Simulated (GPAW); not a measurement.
# Si K ELNES/XANES of Sc on a Y site in YSi2Rh3 from DFT, part 2 of 2

Aim: near-edge spectra at the defect, next to it and farther off in Sc on a Y site in YSi2Rh3.

GPAW 26.7.0; X-ray absorption from dipole matrix elements to empty bands, plane-wave PAW PBE.

So far. Step 7 (Spectrum with XCH, Si atom 14): Main maxima below 24 eV (height): 0.9 eV (1.15), 3.9 eV (2.02), 8.9 eV (1.12) and 19.3 eV (0.85). A K edge sees empty p states on the absorber. Step 7 (Spectrum with XCH, Si atom 14): The total-energy difference is 1851.69 eV. One term is added: -14.97 eV, since the hole is spin-paired here and a spin-polarised one costs that much less in the free atom (computed apart). The photon energy is then 1836.72 eV. The tabulated edge of the element is 1839 eV.

**8. Spectrum with XCH, Si atom 18**

The absorber has 2 Rh at 2.35 Å, 2 Rh at 2.41 Å and 2 Rh at 2.46 Å (distorted trigonal prismatic; 3.0 Å from the defect atom).

File xas.py:

```python
import numpy as np
from ase import Atoms
from ase.parallel import parprint, paropen
from gpaw import GPAW, PW, FermiDirac, Mixer, MixerDif, setup_paths
from gpaw.test import gen
setup_paths.insert(0, '.')
gen('Si', name='fch1s', xcname='PBE', corehole=(1, 0, 1), write_xml=True)
from gpaw.mpi import world
world.barrier()

atoms = Atoms('Rh9ScY2Si6',
    cell=[[5.47193771, 0, 3.60373789],
     [-2.73596885, 4.73883706, 3.60373789],
     [-2.73596885, -4.73883706, 3.60373789]],
    scaled_positions=[[0.5, 0, 0],
     [0.8466679, 0.3458214, 0.3458214],
     [0.1533321, 0.6541786, 0.6541786],
     [0.3458221, 0.3458224, 0.846668],
     [0.6541779, 0.6541776, 0.153332],
     [0, 0, 0.5],
     [0, 0.5, 0],
     [0.3458221, 0.846668, 0.3458224],
     [0.6541779, 0.153332, 0.6541776],
     [0, 0, 0],
     [0.3320991, 0.3320991, 0.3320991],
     [0.6679009, 0.6679009, 0.6679009],
     [0, 0.3167463, 0.6832537],
     [0.3167448, 0.6832551, 0.0000009],
     [0.6832552, 0.9999991, 0.3167449],
     [0.3167448, 0.0000009, 0.6832551],
     [0.6832552, 0.3167449, 0.9999991],
     [0, 0.6832537, 0.3167463]],
    pbc=True)
atoms.calc = calc = GPAW(legacy_gpaw=True, mode=PW(400, force_complex_dtype=True), xc='PBE', setups={17: 'fch1s'},
    kpts={'size': (3, 3, 3), 'gamma': True}, occupations=FermiDirac(0.1),
    charge=-1, mixer=Mixer(0.1, 5, 50), maxiter=150,
    convergence={'density': 0.0001, 'eigenstates': 1e-6}, txt='scf.txt')
energy = atoms.get_potential_energy() + calc.get_reference_energy()
ef = calc.get_fermi_level()
out = dict(energy=energy, fermi=ef, forces=atoms.get_forces().tolist())
parprint(f'all-electron energy {energy:.4f} eV, Fermi level {ef:.4f} eV')
ev = np.array([[calc.get_eigenvalues(k, s) for k in range(len(calc.get_ibz_k_points()))] for s in range(calc.get_number_of_spins())])
out['homo'], out['lumo'], out['counts'] = ev[ev < ef].max(), ev[ev > ef].min(), sorted(set((ev < ef).sum((0, 2)).tolist()))
out['filled'] = (ev[:, 0] < ef).sum(1).tolist()

from ase.units import Ha
from gpaw.xas import dipole_matrix_elements
nb = int(calc.get_number_of_electrons() / 2) + 192
top, nb = nb, nb + 8 + nb // 12
nscf = calc.fixed_density(kpts={'size': (4, 4, 4), 'gamma': True}, nbands=nb,
    convergence={'bands': top, 'eigenstates': 5e-3}, maxiter=60, txt='nscf.txt')
cell = atoms.cell.array
ops = [cell.T @ U.T @ np.linalg.inv(cell.T) for U in nscf.wfs.kd.symmetry.op_scc]
E = np.arange(-6, 28, 0.1)
fwhm = np.interp(E, [4, 25], [0.9, 3.5])
Y, X, zero, highest = 0, 0, 1e9, 1e9
for spin in range(nscf.get_number_of_spins()):
    wfs = nscf.wfs
    mine = wfs.bd.get_slice()  # this rank's bands
    A = dipole_matrix_elements(wfs.setups[17])
    eps = np.zeros((wfs.kd.nibzkpts, nb))
    d = np.zeros((3, A.shape[1], wfs.kd.nibzkpts, nb), complex)
    for kpt in wfs.kpt_u:
        if kpt.s == spin and 17 in kpt.P_ani:
            eps[kpt.k, mine] = kpt.eps_n * Ha
            d[:, :, kpt.k, mine] = (kpt.weight * wfs.nspins / 2) ** 0.5 * np.inner(A, kpt.P_ani[17])
    world.sum(eps)
    world.sum(d)
    T = np.einsum('amkn,bmkn->abkn', d, d.conj()).real
    T = sum(np.einsum('ai,ijkn,bj->abkn', R, T, R) for R in ops) / len(ops)
    empty = eps > ef
    zero, highest = min(zero, eps[empty].min()), min(highest, eps[:, top - 1].min())
    lines = [(eps, T, empty)] if spin == 0 else lines + [(eps, T, empty)]
for eps, T, empty in lines:
    f = np.einsum('aakn->akn', T).reshape(3, -1)
    x = eps.ravel() - zero
    w = np.interp(x, E, fwhm) / 2.35482
    g = np.exp(-0.5 * ((E[:, None] - x) / w) ** 2) / (w * (2 * np.pi) ** 0.5)
    Y = Y + (f * empty.ravel()) @ g.T
    X = X + (f * ~empty.ravel()) @ g.T
out.update(E=E.round(2).tolist(), xas=Y.tolist(), xes=X.tolist(), zero=zero, valid=highest - zero, nk=len(eps), nb=nb)
for i in range(0, len(E), 10):
    parprint(f'{E[i]:7.2f}', *(f'{v:10.3e}' for v in Y[:, i]))
import json
with paropen('out.json', 'w') as f:
    json.dump(out, f)
```

The run is started by

```sh
> OMP_NUM_THREADS=1 mpirun -n 4 gpaw python xas.py
```

Wall time 3.5 min (4 MPI ranks of Intel Xeon Platinum 8488C (Sapphire Rapids), shared host); peak memory 0.66 GiB.

The Si K spectrum, Si atom 18, excited-electron core hole (neutral cell) (energy from the lowest empty level; intensity scaled to a mean of 1 over the first 20 eV):

```
E (eV)  isotropic  ε ∥ x  ε ∥ y  ε ∥ z
  -2.0       0.00   0.00   0.00   0.00
  -1.5       0.00   0.00   0.00   0.00
  -1.0       0.00   0.00   0.00   0.00
  -0.5       0.08   0.05   0.10   0.08
   0.0       0.48   0.41   0.63   0.40
   0.5       1.03   1.24   1.24   0.61
   1.0       1.14   1.61   1.13   0.67
   1.5       1.04   1.37   0.91   0.84
   2.0       1.08   1.36   1.07   0.82
   2.5       1.35   1.78   1.37   0.90
   3.0       1.53   1.81   1.78   1.00
   3.5       1.87   1.89   2.68   1.03
   4.0       2.00   2.20   2.79   1.02
   4.5       1.75   2.49   1.85   0.93
   5.0       1.45   2.18   1.36   0.81
   5.5       1.07   1.49   1.06   0.66
   6.0       0.83   1.06   0.84   0.60
   6.5       0.78   0.85   0.83   0.64
   7.0       0.79   0.76   0.85   0.75
   7.5       0.84   0.69   0.81   1.02
   8.0       0.96   0.64   0.80   1.45
   8.5       1.08   0.61   0.81   1.83
   9.0       1.12   0.58   0.78   1.99
   9.5       1.09   0.55   0.73   1.98
  10.0       1.04   0.51   0.71   1.90
  10.5       0.99   0.50   0.72   1.77
  11.0       0.94   0.53   0.74   1.56
  11.5       0.88   0.60   0.76   1.28
  12.0       0.81   0.67   0.76   1.01
  12.5       0.76   0.73   0.73   0.81
  13.0       0.73   0.78   0.69   0.72
  13.5       0.73   0.81   0.67   0.71
  14.0       0.75   0.83   0.68   0.73
  14.5       0.76   0.83   0.70   0.76
  15.0       0.77   0.81   0.72   0.78
  15.5       0.77   0.76   0.75   0.79
  16.0       0.77   0.72   0.77   0.81
  16.5       0.77   0.68   0.79   0.86
  17.0       0.79   0.66   0.80   0.91
  17.5       0.81   0.67   0.80   0.95
  18.0       0.82   0.70   0.83   0.95
  18.5       0.84   0.75   0.86   0.90
  19.0       0.85   0.80   0.92   0.82
  19.5       0.85   0.86   0.97   0.72
  20.0       0.84   0.90   1.00   0.62
  20.5       0.82   0.93   0.99   0.53
  21.0       0.79   0.94   0.96   0.47
  21.5       0.76   0.93   0.90   0.44
  22.0       0.73   0.91   0.84   0.43
  22.5       0.70   0.87   0.79   0.44
  23.0       0.68   0.83   0.75   0.45
  23.5       0.66   0.80   0.72   0.46
  24.0       0.65   0.77   0.70   0.47
  24.5       0.64   0.75   0.70   0.47
  25.0       0.63   0.74   0.70   0.47
  25.5       0.64   0.74   0.71   0.46
  26.0       0.65   0.74   0.72   0.47
  26.5       0.66   0.75   0.74   0.48
  27.0       0.68   0.76   0.76   0.50
  27.5       0.70   0.78   0.78   0.54
```

Main maxima below 24 eV (height): 0.9 eV (1.15), 3.9 eV (2.02), 8.9 eV (1.12) and 19.3 eV (0.85). 

The total-energy difference is 1851.69 eV. With the free-atom term of -14.97 eV for this edge, the photon energy is 1836.72 eV.

**9. The sites side by side**

```
atom                                                                                                  surroundings  onset shift (eV)  energy of the highest intensity below 16 eV
  14  2 Rh at 2.35 Å, 2 Rh at 2.41 Å and 2 Rh at 2.46 Å (distorted trigonal prismatic; 3.0 Å from the defect atom)             +0.00                                          3.9
  18  2 Rh at 2.35 Å, 2 Rh at 2.41 Å and 2 Rh at 2.46 Å (distorted trigonal prismatic; 3.0 Å from the defect atom)             +0.00                                          3.9
```

On one energy scale, from the first site's zero:

```
E (eV)  atom 14  atom 18
  -2.0     0.00     0.00
  -1.0     0.00     0.00
   0.0     0.48     0.48
   1.0     1.14     1.14
   2.0     1.08     1.08
   3.0     1.53     1.53
   4.0     2.00     2.00
   5.0     1.45     1.45
   6.0     0.83     0.83
   7.0     0.79     0.79
   8.0     0.96     0.96
   9.0     1.12     1.12
  10.0     1.04     1.04
  11.0     0.94     0.94
  12.0     0.81     0.81
  13.0     0.73     0.73
  14.0     0.75     0.75
  15.0     0.77     0.77
  16.0     0.77     0.77
  17.0     0.79     0.79
  18.0     0.82     0.82
  19.0     0.85     0.85
  20.0     0.84     0.84
  21.0     0.79     0.79
  22.0     0.73     0.73
  23.0     0.68     0.68
  24.0     0.65     0.65
  25.0     0.63     0.63
  26.0     0.65     0.65
  27.0     0.68     0.68
```

**10. Outcome**

```yaml
absorber_and_edge: Si K, atom 14 of the ground-state input (counted from 1)
surroundings: 2 Rh at 2.35 Å, 2 Rh at 2.41 Å and 2 Rh at 2.46 Å (distorted trigonal prismatic; 3.0 Å from the defect atom)
highest_intensity_below_16_ev: 3.9 eV above the zero, height 2.02
photon_energy_of_the_zero_with_the_added_terms: 1836.7 eV (raw 1851.7 eV; uncertain by a few eV)
```

**Reading.** The Si K edge of atom 14, with 2 Rh at 2.35 Å, 2 Rh at 2.41 Å and 2 Rh at 2.46 Å (distorted trigonal prismatic; 3.0 Å from the defect atom), has its highest intensity of the first 16 eV at 3.9 eV above the zero, near 1841 eV in photon energy (uncertain by a few eV), 2.0 times the mean level of the first 20 eV (Gaussian full width 0.9 eV up to 4 eV, rising linearly to 3.5 eV at 25 eV). The Si K spectra of the 2 sites differ in shape by up to 0 % r.m.s. after the best shift, and their zeros spread over 0.00 eV. The sites prove equivalent by symmetry, so this is no comparison of near and far. At the Si K edge of atom 14 polarisation matters most near 3.8 eV, where the curves differ by 1.7 on this scale. In so small a cell the defects form an ordered array, and no site is far from one. The mesh is coarse (0.24 Å⁻¹ between points), so small maxima may be mesh ripples. Lifetime broadening is put in by hand, and intensities beyond about 20 eV depend on it and on the partial waves; weight that the partial waves miss at high energy is lost.

[Logs are printed without paths, hosts, clocks, repeated set-up lines and the standing remarks that a program may print on its own settings, such as how far it seeks lower states.]

[Hosts, paths, dates, database ids (printed as entryN), source tags and the programs' standing remarks are cut or masked in the printed files.]

[Lists of maxima count a maximum above −3 eV only where it reaches 4 % of the highest in the window and stands out from its surroundings by 2 % of it (1.5 % where it reaches 55 %); shoulders and weaker maxima are passed over, and of the rest the first, up to two pre-edge ones and the few strongest are named.]
